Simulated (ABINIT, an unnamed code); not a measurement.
# CsBr (Pm-3m): one start, several treatments of the self-energy, part 2 of 2

Wanted: the gap of CsBr (Pm-3m) under several approximations, with cost.

ABINIT 10.8.3.22 (patched build); PBE and many-body steps on it, plane waves. Known limits of the many-body steps: not at the basis limit; no spin-orbit coupling; coarse k mesh.

So far. Step 5 (G0W0, Engel-Farid plasmon pole): Against G0W0 in ABINIT (2×2×2 mesh, 60 bands, screening to 114.3 eV, Godby-Needs plasmon pole), the gap moves by +0.021 eV. Step 6 (G0W0, Hybertsen-Louie plasmon pole): Against G0W0 in ABINIT (2×2×2 mesh, 60 bands, screening to 114.3 eV, Godby-Needs plasmon pole), the gap moves by +0.133 eV.

The database entry behind the starting cell differs from later determinations by our own check (0.1 to 0.3 % short, probably kX units), so it need not match the best structure at ambient conditions.

## Step 7: One-shot COHSEX

This step: one-shot COHSEX on PBE, plane waves, norm-conserving pseudopotentials.

Input file run.abi:

```
acell 3*1.0 Angstrom
rprim 
  4.286000000000 0.000000000000 0.000000000000
  0.000000000000 4.286000000000 0.000000000000
  0.000000000000 0.000000000000 4.286000000000
ntypat 2
znucl 55 35
natom 2
typat 1 2
xred 
  0.000000000000 0.000000000000 0.000000000000
  0.500000000000 0.500000000000 0.500000000000
pp_dirpath "pseudos"
pseudos "Cs.upf, Br.upf"
ecut 19
ngkpt 2 2 2
nshiftk 1
shiftk 0 0 0
kptopt 1
chksymbreak 0
istwfk *1
occopt 1
irdwfk 1
optdriver 4
nband 60
gwcalctyp 7
ecutsigx 19
symsigma 1
nkptgw 1
kptgw 
  0.0000000000 0.0000000000 0.0000000000
bdgw 
  6 11
ecuteps 4.2
irdscr 1
indata_prefix "in"
outdata_prefix "out"
tmpdata_prefix "tmp"
```

Run with:

```
> abinit run.abi > log
```

Numbers of over 12 decimals in the logs are rounded to 6 here.

Log:

```text
.Version 10.8.3.22 of ABINIT. v10.8.2 released Aug 2026.

 Symmetries : space group Pm -3 m (#221); Bravais cP (primitive cubic)
[... echo of the input left out ...]
== DATASET  1 ==================================================================
-   mpi_nproc: 1, omp_nthreads: -1 (-1 if OMP is not activated)

--- !DatasetInfo
iteration_state: {dtset: 1, }
dimensions: {natom: 2, nkpt: 4, mband: 60, nsppol: 1, nspinor: 1, nspden: 1, mpw: 2176, }
cutoff_energies: {ecut:  19.0, pawecutdg:  -1.0, }
[...]
9   5.892  -7.224  -3.143  -4.318   1.000   0.000  -7.460  -0.237   5.656
       10   6.295  -7.280  -3.266  -4.045   1.000   0.000  -7.311  -0.031   6.264
       11   6.295  -7.280  -3.266  -4.045   1.000   0.000  -7.311  -0.031   6.264

== END DATASET(S) ==============================================================
================================================================================

 -outvars: echo values of variables after computation  --------
           etotal      0.0000000000E+00
            nband          60
             nkpt           4
          spgroup         221
 [... the other variables as echoed above ...]

 Calculation completed.
```

This step gave:

| Item | Value |
| --- | --- |
| quasiparticle gap on the points computed | 7.317 eV |
| starting gap on the mesh | 4.527 eV |
| k of the valence top | 0, 0, 0 |
| k of the conduction bottom | 0, 0, 0 |
| least direct quasiparticle gap on the computed points | 7.317 eV |

Against G0W0 in ABINIT (2×2×2 mesh, 60 bands, screening to 114.3 eV, Godby-Needs plasmon pole), the gap moves by +1.051 eV.

## Step 8: One-shot Hartree-Fock

This step: one-shot Hartree-Fock on PBE, plane waves, norm-conserving pseudopotentials.

run.abi, as its differences from that of step 7:

```diff
@@ -24,4 +24,4 @@
 optdriver 4
-nband 60
-gwcalctyp 7
+nband 12
+gwcalctyp 5
 ecutsigx 19
@@ -33,4 +33,4 @@
   6 11
-ecuteps 4.2
-irdscr 1
+ixc_sigma 40
+fftgw 31
 indata_prefix "in"
```

Run with:

```
> abinit run.abi > log
```

Log:

```text
.Version 10.8.3.22 of ABINIT. v10.8.2 released Aug 2026.

 Symmetries : space group Pm -3 m (#221); Bravais cP (primitive cubic)
[... echo of the input left out ...]
== DATASET  1 ==================================================================
-   mpi_nproc: 1, omp_nthreads: -1 (-1 if OMP is not activated)

--- !DatasetInfo
iteration_state: {dtset: 1, }
dimensions: {natom: 2, nkpt: 4, mband: 12, nsppol: 1, nspinor: 1, nspden: 1, mpw: 2176, }
cutoff_energies: {ecut:  19.0, pawecutdg:  -1.0, }
[...]
9   5.892  -7.224  -3.143   0.000   1.000   0.000  -3.143   4.081   9.974
       10   6.295  -7.280  -3.266   0.000   1.000   0.000  -3.266   4.014  10.309
       11   6.295  -7.280  -3.266   0.000   1.000   0.000  -3.266   4.014  10.309

== END DATASET(S) ==============================================================
================================================================================

 -outvars: echo values of variables after computation  --------
           etotal      0.0000000000E+00
            nband          12
             nkpt           4
          spgroup         221
 [... the other variables as echoed above ...]

 Calculation completed.
```

This step gave:

| Quantity | Value |
| --- | --- |
| quasiparticle gap on the points computed | 12.19 eV |
| starting gap on the mesh | 4.527 eV |
| k of the valence top | 0, 0, 0 |
| k of the conduction bottom | 0, 0, 0 |
| least direct quasiparticle gap on the computed points | 12.19 eV |

Against G0W0 in ABINIT (2×2×2 mesh, 60 bands, screening to 114.3 eV, Godby-Needs plasmon pole), the gap moves by +5.928 eV.

## Step 9: Screening, 2×2×2 mesh, 60 bands, screening to 114.3 eV

This step: RPA screening on PBE, plane waves, norm-conserving pseudopotentials.

run.abi, as its differences from that of step 8:

```diff
@@ -23,14 +23,14 @@
 irdwfk 1
-optdriver 4
-nband 12
-gwcalctyp 5
-ecutsigx 19
-symsigma 1
-nkptgw 1
-kptgw 
-  0.0000000000 0.0000000000 0.0000000000
-bdgw 
-  6 11
-ixc_sigma 40
-fftgw 31
+optdriver 3
+nband 60
+ecuteps 4.2
+inclvkb 2
+awtr 1
+symchi 1
+gwcalctyp 2
+nfreqre 16
+freqremax 40 eV
+nfreqim 8
+spmeth 1
+nomegasf 120
 indata_prefix "in"
```

Run with:

```
> abinit run.abi > log
```

Log:

```text
.Version 10.8.3.22 of ABINIT. v10.8.2 released Aug 2026.

 Symmetries : space group Pm -3 m (#221); Bravais cP (primitive cubic)
[... echo of the input left out ...]
== DATASET  1 ==================================================================
-   mpi_nproc: 1, omp_nthreads: -1 (-1 if OMP is not activated)

--- !DatasetInfo
iteration_state: {dtset: 1, }
dimensions: {natom: 2, nkpt: 4, mband: 60, nsppol: 1, nspinor: 1, nspden: 1, mpw: 2176, }
cutoff_energies: {ecut:  19.0, pawecutdg:  -1.0, }
electrons: {nelect:   1.60000000E+01, charge:   0.00000000E+00, occopt:   1.00000000E+00, tsmear:   1.00000000E-02, }

 SCREENING: Calculation of the susceptibility and dielectric matrices

 Based on a program developped by R.W. Godby, V. Olevano, G. Onida, and L. Reining.
 Incorporated in ABINIT by V. Olevano, G.-M. Rignanese, and M. Torrent.
.Using double precision arithmetic ; gwpc =  8

[... cell and pseudopotentials left out ...]
--------------------------------------------------------------------------------

 ==== K-mesh for the wavefunctions ====
 Number of points in the irreducible wedge :     4
[... list of points left out ...]
 Together with 48 symmetry operations and time-reversal symmetry
 yields     8 points in the full Brillouin Zone.

 ==== Q-mesh for the screening function ====
 Number of points in the irreducible wedge :     4
[... list of points left out ...]
 Together with 48 symmetry operations and time-reversal symmetry
 yields     8 points in the full Brillouin Zone.

 setmesh: FFT mesh size selected  =    24x   24x   24
          total number of points  =        13824

 vcoul_init : cutoff-mode = AUXILIARY_FUNCTION
 q-points for optical limit:   1
     1)      0.000010    0.000020    0.000030

- screening: taking advantage of time-reversal symmetry
- Maximum band index for partially occupied states nbvw = 8
- Remaining bands to be divided among processors   nbcw = 52
- Number of bands treated by each node ~52

 Number of electrons calculated from density =   16.0000; Expected =   16.0000
 average of density, n =  0.030114
 r_s =    1.9940
 omega_plasma =   16.7394 [eV]

 calculating chi0 at frequencies [eV] :
  1    0.000000E+00    0.000000E+00
  2    2.666667E+00    0.000000E+00
  3    5.333333E+00    0.000000E+00
[...]
23    0.000000E+00    4.263226E+01
 24    0.000000E+00    6.002668E+01

--------------------------------------------------------------------------------
  q-point number  1        q = ( 0.000000, 0.000000, 0.000000) [r.l.u.]
--------------------------------------------------------------------------------
[... chi0 elements left out ...]
  [... further frequencies ...]

 No. of calculated frequencies >  15, stop printing
 For q-point:  0.000010 0.000020 0.000030
  dielectric constant =   3.3791
  dielectric constant without local fields =   3.9792

  Average fulfillment of the sum rule on Im[epsilon] for q-point    1 :     70.91  [%]
[... wings left out ...]
  q-point number  2        q = ( 0.500000, 0.000000, 0.000000) [r.l.u.]
--------------------------------------------------------------------------------
[... chi0 elements left out ...]
  [... further frequencies ...]

 No. of calculated frequencies >  15, stop printing
  Average fulfillment of the sum rule on Im[epsilon] for q-point    2 :     83.59  [%]

 [... 2 further q-points ...]
```

Numbers from this step:

```yaml
eps_infinity_with_local_fields_on_this_mesh_along_the_program_s_q_direction: 3.379
the_same_without_local_fields: 3.979
plasma_frequency: 16.74 eV
plane_waves_in_the_screening_matrix: 203
```

## Step 10: G0W0, contour deformation

This step: G0W0 on PBE, plane waves, norm-conserving pseudopotentials.

run.abi, as its differences from that of step 9:

```diff
@@ -23,14 +23,14 @@
 irdwfk 1
-optdriver 3
+optdriver 4
 nband 60
+gwcalctyp 2
+ecutsigx 19
+symsigma 1
+nkptgw 1
+kptgw 
+  0.0000000000 0.0000000000 0.0000000000
+bdgw 
+  6 11
 ecuteps 4.2
-inclvkb 2
-awtr 1
-symchi 1
-gwcalctyp 2
-nfreqre 16
-freqremax 40 eV
-nfreqim 8
-spmeth 1
-nomegasf 120
+irdscr 1
 indata_prefix "in"
```

Run with:

```
> abinit run.abi > log
```

Log:

```text
.Version 10.8.3.22 of ABINIT. v10.8.2 released Aug 2026.

 Symmetries : space group Pm -3 m (#221); Bravais cP (primitive cubic)
[... echo of the input left out ...]
== DATASET  1 ==================================================================
-   mpi_nproc: 1, omp_nthreads: -1 (-1 if OMP is not activated)

--- !DatasetInfo
iteration_state: {dtset: 1, }
dimensions: {natom: 2, nkpt: 4, mband: 60, nsppol: 1, nspinor: 1, nspden: 1, mpw: 2176, }
cutoff_energies: {ecut:  19.0, pawecutdg:  -1.0, }
[...]
7   1.366 -12.789 -16.375   2.449   0.792  -0.263 -13.689  -0.900   0.466
[...]
11   6.295  -7.280  -3.266  -3.001   0.836  -0.196  -6.433   0.847   7.142
       11   0.000   0.000   0.000  -0.000   0.000   0.000  -0.000  -0.000  -0.000

== END DATASET(S) ==============================================================
================================================================================

 -outvars: echo values of variables after computation  --------
           etotal      0.0000000000E+00
            nband          60
             nkpt           4
          spgroup         221
 [... the other variables as echoed above ...]

 Calculation completed.
```

This step gave:

- G0W0 gap on the points computed: 6.22 eV
- starting gap on the mesh: 4.527 eV
- k of the valence top: 0, 0, 0
- k of the conduction bottom: 0, 0, 0
- least direct G0W0 gap on the computed points: 6.22 eV

Against G0W0 in ABINIT (2×2×2 mesh, 60 bands, screening to 114.3 eV, Godby-Needs plasmon pole), the gap moves by −0.046 eV.

## Step 11: Side by side

```csv
run,mesh,bands,screening cutoff (eV),DFT gap (eV),gap on the mesh (eV),direct (eV),ε∞ used
"G0W0, Godby-Needs plasmon pole",2×2×2,60,114.3,4.527,6.266,6.266,3.38
"G0W0, Engel-Farid plasmon pole",2×2×2,60,114.3,4.527,6.287,6.287,3.38
"G0W0, Hybertsen-Louie plasmon pole",2×2×2,60,114.3,4.527,6.399,6.399,3.38
one-shot COHSEX,2×2×2,60,114.3,4.527,7.317,7.317,3.38
one-shot Hartree-Fock,2×2×2,-,-,4.527,12.194,12.194,-
"G0W0, contour deformation",2×2×2,60,114.3,4.527,6.220,6.220,3.38
```

## Step 12: Outcome

```json
{
  "G0W0, Godby-Needs plasmon pole": "6.266 eV",
  "G0W0, Engel-Farid plasmon pole": "6.287 eV",
  "G0W0, Hybertsen-Louie plasmon pole": "6.399 eV",
  "one-shot COHSEX": "7.317 eV",
  "one-shot Hartree-Fock": "12.194 eV",
  "G0W0, contour deformation": "6.220 eV",
  "known limits": "not at the basis limit; no spin-orbit coupling; coarse k mesh"
}
```

What this shows: G0W0, Engel-Farid plasmon pole: +0.021 eV against G0W0, Godby-Needs plasmon pole. G0W0, Hybertsen-Louie plasmon pole: +0.133 eV against G0W0, Godby-Needs plasmon pole. One-shot COHSEX: +1.051 eV against G0W0, Godby-Needs plasmon pole. One-shot Hartree-Fock: +5.928 eV against G0W0, Godby-Needs plasmon pole. G0W0, contour deformation: −0.046 eV against G0W0, Godby-Needs plasmon pole. Bare exchange alone opens the gap to 12.19 eV; against G0W0, correlation takes back 5.93 eV. Static COHSEX lies above G0W0: it lacks the factor Z and overstates the Coulomb hole of the filled states. Bands and cutoff are finite, so the gap is not at the basis limit. The miss can reach some tenths of an eV and take either sign; the mesh is an error of its own. In the G0W0 runs levels were corrected at 1 k point alone, so a gap called «on the mesh» is the least over those, and an edge elsewhere would be missed. The 2×2×2 mesh is coarse for this cell, which bears on the long-range parts of exchange and screening. The many-body steps are scalar-relativistic: spin-orbit coupling is not in them.

[Paths, hosts, dates, memory and timing lines, banners, echoed tables and standing remarks are left out of the program output.]

[Logs are printed without paths, hosts, clocks, repeated set-up lines and the standing remarks that a program may print on its own settings, such as how far it seeks lower states.]

[Runs of the session that timed out or met a known fault of the program may be left out.]

[Hosts, paths, dates, database ids (printed as entryN), source tags and the programs' standing remarks are cut or masked in the printed files.]

[G0W0 gaps are taken among the corrected bands and points alone; a level outside them can change the order at an edge.]

[Where the unnamed code stands beside ABINIT at settings called matched, ABINIT's density can come from a denser mesh and the files from another edition; pairs whose starting gaps differed by over 0.03 eV were left out, so agreement reads better than it is.]
